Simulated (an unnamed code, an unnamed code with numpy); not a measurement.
# GaS: band edges against volume, part 4 of 4

Aim: follow the gap, extrema and masses of GaS with volume. The cell was relaxed beforehand at this level; its volume lies 1.8 % under that of the starting entry.

unnamed code; DFT PBEsol, scalar-relativistic, plane waves, PAW.

So far, gap (eV): step 5 (curvature at the band edges, V/V0 1.06) 1.96; step 8 (V/V0 1.03) 1.83; step 11 (V/V0 0.97) 1.59; step 14 (V/V0 0.94) 1.41; step 17 (V/V0 0.9) 1.19.

### 18. Another volume, V/V0 0.85

The next volume of the series.

The cell differs from the one that the last finished run ended in (a 7.660 → 7.783 Å, b 7.660 → 7.783 Å, c 7.660 → 7.783 Å, α 26.6 → 25.2°, β 26.6 → 25.2°, γ 26.6 → 25.2°).

File input.yaml:

```yaml
crystal:
  lattice:
    - [1.6950033397, 0.9786106344, 7.532980093]
    - [-1.6950033397, 0.9786106344, 7.532980093]
    - [0.0, -1.9572212689, 7.532980093]
  atoms:
    - { symbol: Ga, position: [0.9490128906, 0.9490128906, 0.9490128906] }
    - { symbol: Ga, position: [0.0509871094, 0.0509871094, 0.0509871094] }
    - { symbol: S, position: [0.2369965476, 0.2369965476, 0.2369965476] }
    - { symbol: S, position: [0.7630034524, 0.7630034524, 0.7630034524] }
kpoints:
  mp_grid: { grid: [9, 9, 9] }
hamiltonian:
  xc: pbesol
scf:
  occupations: { method: gaussian, width: 0.02 }
output:
  forces: true
  stress: true
  eigenvalues: true
relax:
  adjacent_minimum: "off"
  f_tol: 0.001
  max_steps: 60
  cell: { stress_tol: 0.02, fix: [volume] }
```

Run with:

```console
$ dft run input.yaml --threads 4 --pin off --max-ram 8192MiB --backend cpu --events-out ev --progress --plain --runs-dir out
```

Numbers of over 12 decimals in the logs are rounded to 6 here.

The program printed:

```text
[...]
Crystal: 4 atoms, lattice volume = 74.972 Å³
Basis set: ecut = 420 eV, 1453 PW (Γ), FFT grids on a1−a3, a2−a3, a3, exchange–correlation on 48×48×108 points (8 copies of the dense FFT grid, shifted against one another)
Bands: 23, of which v1, the nominal top of the filled ones, is band 19 counted from 1 (18 counted from 0)
Symmetry: 12 space group operations
[...]
--- Relaxed structure (6 steps of the walk, 6 accepted, 1 SCFs on fresh bases) ---
[...]
cell:  # Å, volume = 74.9719 Å³
    - [1.734947, 1.001672, 7.190110]
    - [-1.734947, 1.001672, 7.190110]
    - [0, -2.003344, 7.190110]
  atoms:
    - { symbol: Ga, position: [0.944914, 0.944914, 0.944914] }
    - { symbol: Ga, position: [0.055086, 0.055086, 0.055086] }
    - { symbol: S, position: [0.227078, 0.227078, 0.227078] }
    - { symbol: S, position: [0.772922, 0.772922, 0.772922] }
[key lines of the parts left out:]
SCF converged after 8 iterations
Free energy (F): -9258.595543 eV
Fermi energy:    8.805959 eV
P = ⅓ Tr σ = 7.0187 GPa (70.187 kbar)
```

The job ended after 30 s (4 threads of Arm Neoverse N1, shared host; peak memory 0.46 GiB; 1.9 min of CPU time).

The relaxation ends with a largest force component of 2.2e-4 eV/Å.

### 19. Bands over the whole zone, V/V0 0.85

File input.yaml:

```yaml
crystal:
  lattice:
    - [1.7349469831, 1.0016721077, 7.1901097598]
    - [-1.7349469831, 1.0016721077, 7.1901097598]
    - [0.0, -2.0033442154, 7.1901097598]
  atoms:
    - { symbol: Ga, position: [0.9449136542, 0.9449136542, 0.9449136542] }
    - { symbol: Ga, position: [0.0550863458, 0.0550863458, 0.0550863458] }
    - { symbol: S, position: [0.2270778091, 0.2270778091, 0.2270778091] }
    - { symbol: S, position: [0.7729221909, 0.7729221909, 0.7729221909] }
kpoints:
  mp_grid: { grid: [9, 9, 9] }
  band_path:
    path:
      - [[0.0, 0.0, 0.0], [0.5, 0.5, 0.5], [0.82039469, 0.17960531, 0.5]]
      - [[0.5, -0.17960531, 0.17960531], [0.5, 0.0, 0.0], [0.0, 0.0, 0.0], [0.33980266, -0.33980266, 0.0]]
      - [[0.66019734, 0.0, 0.33980266], [0.5, 0.0, 0.5], [0.0, 0.0, 0.0]]
    npoints: 8
hamiltonian:
  xc: pbesol
scf:
  occupations: { method: gaussian, width: 0.01 }
  n_extra_bands: 10
output:
  eigenvalues: true
  boltztrap: { nscf_kmesh: [18, 18, 18] }
checkpoint:
  read: start.run
  write: ck
  compress: false
  write_wavefunctions: false
  write_every: 100000
```

The program printed:

```text
[...]
Crystal: 4 atoms, lattice volume = 74.972 Å³
Basis set: ecut = 420 eV, 1447 PW (Γ), FFT grids on a1−a3, a2−a3, a3
Bands: 29, of which v1, the nominal top of the filled ones, is band 19 counted from 1 (18 counted from 0)
Symmetry: 12 space group operations
[...]
k-points: 85 of 729
[...]
--- Band table (eV; the first three rows and the last of 85) ---
  k-point 0: bands = [... 15 lower, 6.4636, 6.4636, 6.6984, 6.6984, 10.9204, 11.6680, 12.7061, 12.7061, ... 6 higher]
  k-point 1: bands = [... 15 lower, 5.9993, 6.2402, 6.4916, 6.6233, 11.3453, 12.0429, 12.3863, 12.9917, ... 6 higher]
  k-point 2: bands = [... 15 lower, 5.6426, 5.7661, 6.0220, 6.8423, 10.8139, 11.4012, 12.0512, 13.4891, ... 6 higher]
  k-point 84: bands = [... 15 lower, 5.8045, 6.1469, 6.5960, 8.2188, 10.8696, 11.7079, 12.5838, 13.1807, ... 6 higher]
[key lines of the parts left out:]
SCF converged after 2 iterations
Free energy (F): -9258.595590 eV
Fermi energy:    8.806121 eV
```

Wall time 19 s (4 threads); peak memory 0.74 GiB.

The electronic bands at the labelled points (eV, zero at the Fermi level of the run; v1 is the highest filled band, c1 the lowest empty one):

```tsv
point	v4	v3	v2	v1	c1	c2	c3	c4
Γ	-2.34	-2.34	-2.11	-2.11	2.11	2.86	3.90	3.90
halfway	-2.38	-2.06	-2.06	-1.47	1.92	2.51	4.02	4.02
T	-2.42	-2.03	-2.03	-0.46	1.36	2.37	4.20	4.20
halfway	-4.63	-3.85	-3.46	-1.49	2.62	2.94	3.35	4.37
H2	-5.68	-3.93	-3.80	-2.88	1.11	2.08	2.93	5.65
jump to H0	-5.68	-3.93	-3.80	-2.88	1.11	2.08	2.93	5.65
halfway	-4.98	-4.73	-3.73	-2.19	1.57	1.97	3.01	4.36
L	-4.19	-3.76	-3.55	-2.19	0.75	1.86	2.09	4.18
halfway	-3.20	-3.16	-2.91	-1.94	1.83	2.35	3.05	4.77
Γ	-2.34	-2.34	-2.11	-2.11	2.11	2.86	3.90	3.90
halfway	-4.09	-3.64	-2.91	-1.86	2.08	2.45	3.60	4.86
S0	-5.69	-4.01	-3.77	-2.79	1.22	1.87	3.02	5.60
jump to S2	-5.69	-4.01	-3.77	-2.79	1.22	1.87	3.02	5.60
halfway	-4.75	-4.13	-3.48	-3.24	1.05	2.22	2.96	3.55
F	-4.00	-3.98	-3.29	-3.09	0.49	1.80	2.07	4.10
halfway	-3.54	-3.28	-2.77	-1.62	1.44	2.74	3.21	4.60
Γ	-2.34	-2.34	-2.11	-2.11	2.11	2.86	3.90	3.90
```

On this path the gap is indirect, 0.95 eV, with the valence top at T and the conduction bottom at F. The least direct gap is 1.82 eV.

### 20. Effective masses, V/V0 0.85

input.yaml, the sections that differ from step 19:

```yaml
kpoints:
  mp_grid: { grid: [9, 9, 9] }
output:
  eigenvalues: true
  eigenstates:
    kpoints:
      - [0.0, -0.5, -0.5]
      - [0.002209003, -0.502209003, -0.5]
      - [0.001275369, -0.498724631, -0.502550737]
      - [0.009154732, -0.490845268, -0.490845268]
      - [0.002463823, -0.500660179, -0.501803643]
      - [0.000660179, -0.502463823, -0.498196357]
      - [0.008035374, -0.495088628, -0.493526627]
      - [-0.004911372, -0.508035374, -0.506473373]
      [... 204 more points cut here ...]
# crystal, hamiltonian, scf, checkpoint: as in step 19
```

The program printed:

```text
[...]
Crystal: 4 atoms, lattice volume = 74.972 Å³
Basis set: ecut = 420 eV, 1447 PW (Γ), FFT grids on a1−a3, a2−a3, a3
Bands: 29, of which v1, the nominal top of the filled ones, is band 19 counted from 1 (18 counted from 0)
Symmetry: 12 space group operations
[...]
k-points: 85 of 729
[...]
--- Band table (eV; the first three rows and the last of 85) ---
  k-point 0: bands = [... 15 lower, 6.4636, 6.4636, 6.6984, 6.6984, 10.9204, 11.6680, 12.7061, 12.7061, ... 6 higher]
  k-point 1: bands = [... 15 lower, 5.9993, 6.2402, 6.4916, 6.6233, 11.3453, 12.0429, 12.3863, 12.9917, ... 6 higher]
  k-point 2: bands = [... 15 lower, 5.6426, 5.7661, 6.0220, 6.8423, 10.8139, 11.4012, 12.0512, 13.4891, ... 6 higher]
  k-point 84: bands = [... 15 lower, 5.8045, 6.1469, 6.5960, 8.2188, 10.8696, 11.7079, 12.5838, 13.1807, ... 6 higher]
[key lines of the parts left out:]
SCF converged after 2 iterations
Free energy (F): -9258.595590 eV
Fermi energy:    8.806121 eV
```

The job ended after 8.6 s (4 threads; peak memory 0.47 GiB; 33 s of CPU time).

Principal masses from central differences at 0.008 and 0.03 1/Å; none where several bands meet, where no mass tensor could be fitted or where the gap at the point is too small for a parabola. Band extrema:

```tsv
band	point	k1	k2	k3	valleys in the zone	degeneracy	E - E_VBM (eV)	direct gap there (eV)	m1 (m_e)	m2 (m_e)	m3 (m_e)	DOS mass of one valley (m_e)	conductivity mass (m_e)	non-parabolicity (1/eV)
conduction	F	0	-0.5	-0.5	3	1	0.9533	3.585	0.239	0.332	1.82	0.525	0.387	-
conduction	L	0	0	-0.5	3	1	1.212	2.94	0.218	0.234	0.65	0.321	0.289	-
conduction	(-0.82,-0.5,-0.18)	0.184	-0.5	-0.1839	6	1	1.571	4.049	0.356	0.523	1.25	0.616	0.544	-
valence	T	-0.5	-0.5	-0.5	1	1	0	1.816	0.123	2.41	2.41	0.894	0.335	-
```

At V/V0 = 0.85 the gap is 0.95 eV, from T to F, against 1.19 eV (T to F) at 0.9.

### 21. The series

This step: DFT PBEsol, scalar-relativistic, plane waves, PAW (unnamed code with numpy post-processing).

Series, by row:

```tsv
V/V0	pressure (GPa)	gap (eV)	VBM	CBM	electron conductivity mass (m_e)	hole conductivity mass (m_e)
1.06	-0.24	1.96	general	T	0.227	0.885
1.03	-0.2	1.835	T	T	0.215	0.719
0.97	0.5	1.591	T	F	0.494	0.409
0.94	1.4	1.409	T	F	0.461	0.361
0.9	3.32	1.19	T	F	0.421	0.333
0.85	7.02	0.9533	T	F	0.387	0.335
```

The gap by pressure:

```tsv
pressure (GPa)	gap (eV)
-0.24	1.96
-0.20	1.83
0.50	1.59
1.40	1.41
3.32	1.19
7.02	0.953
```

### 22. Summary of results

- V/V0, first and last: 1.06 and 0.85
- pressure (GPa), first and last: -0.24 and 7.02
- gap (eV), first and last: 1.960 and 0.9533
- VBM, first and last: general and T
- CBM, first and last: T and F
- electron conductivity mass (m_e), first and last: 0.227 and 0.387
- hole conductivity mass (m_e), first and last: 0.885 and 0.335

**Reading.** The conduction-band minimum moves to another point within the series. The gap narrows with pressure over the whole range. A real crystal may change phase within this range. Semilocal functionals usually give gaps that are too small, and light masses that are too light along with them. Spin–orbit coupling is left out, which can shift and split bands of the heavier elements. If the crystal is layered, the relaxed spacing and all that follows from it lack the dispersion forces that bind the layers.

[Launcher and loader lines and one remark on files are left out of these logs.]

[Logs are printed without paths, hosts, clocks, repeated set-up lines and the standing remarks that a program may print on its own settings, such as how far it seeks lower states.]

[Hosts, paths, dates, database ids (printed as entryN), source tags and the programs' standing remarks are cut or masked in the printed files.]
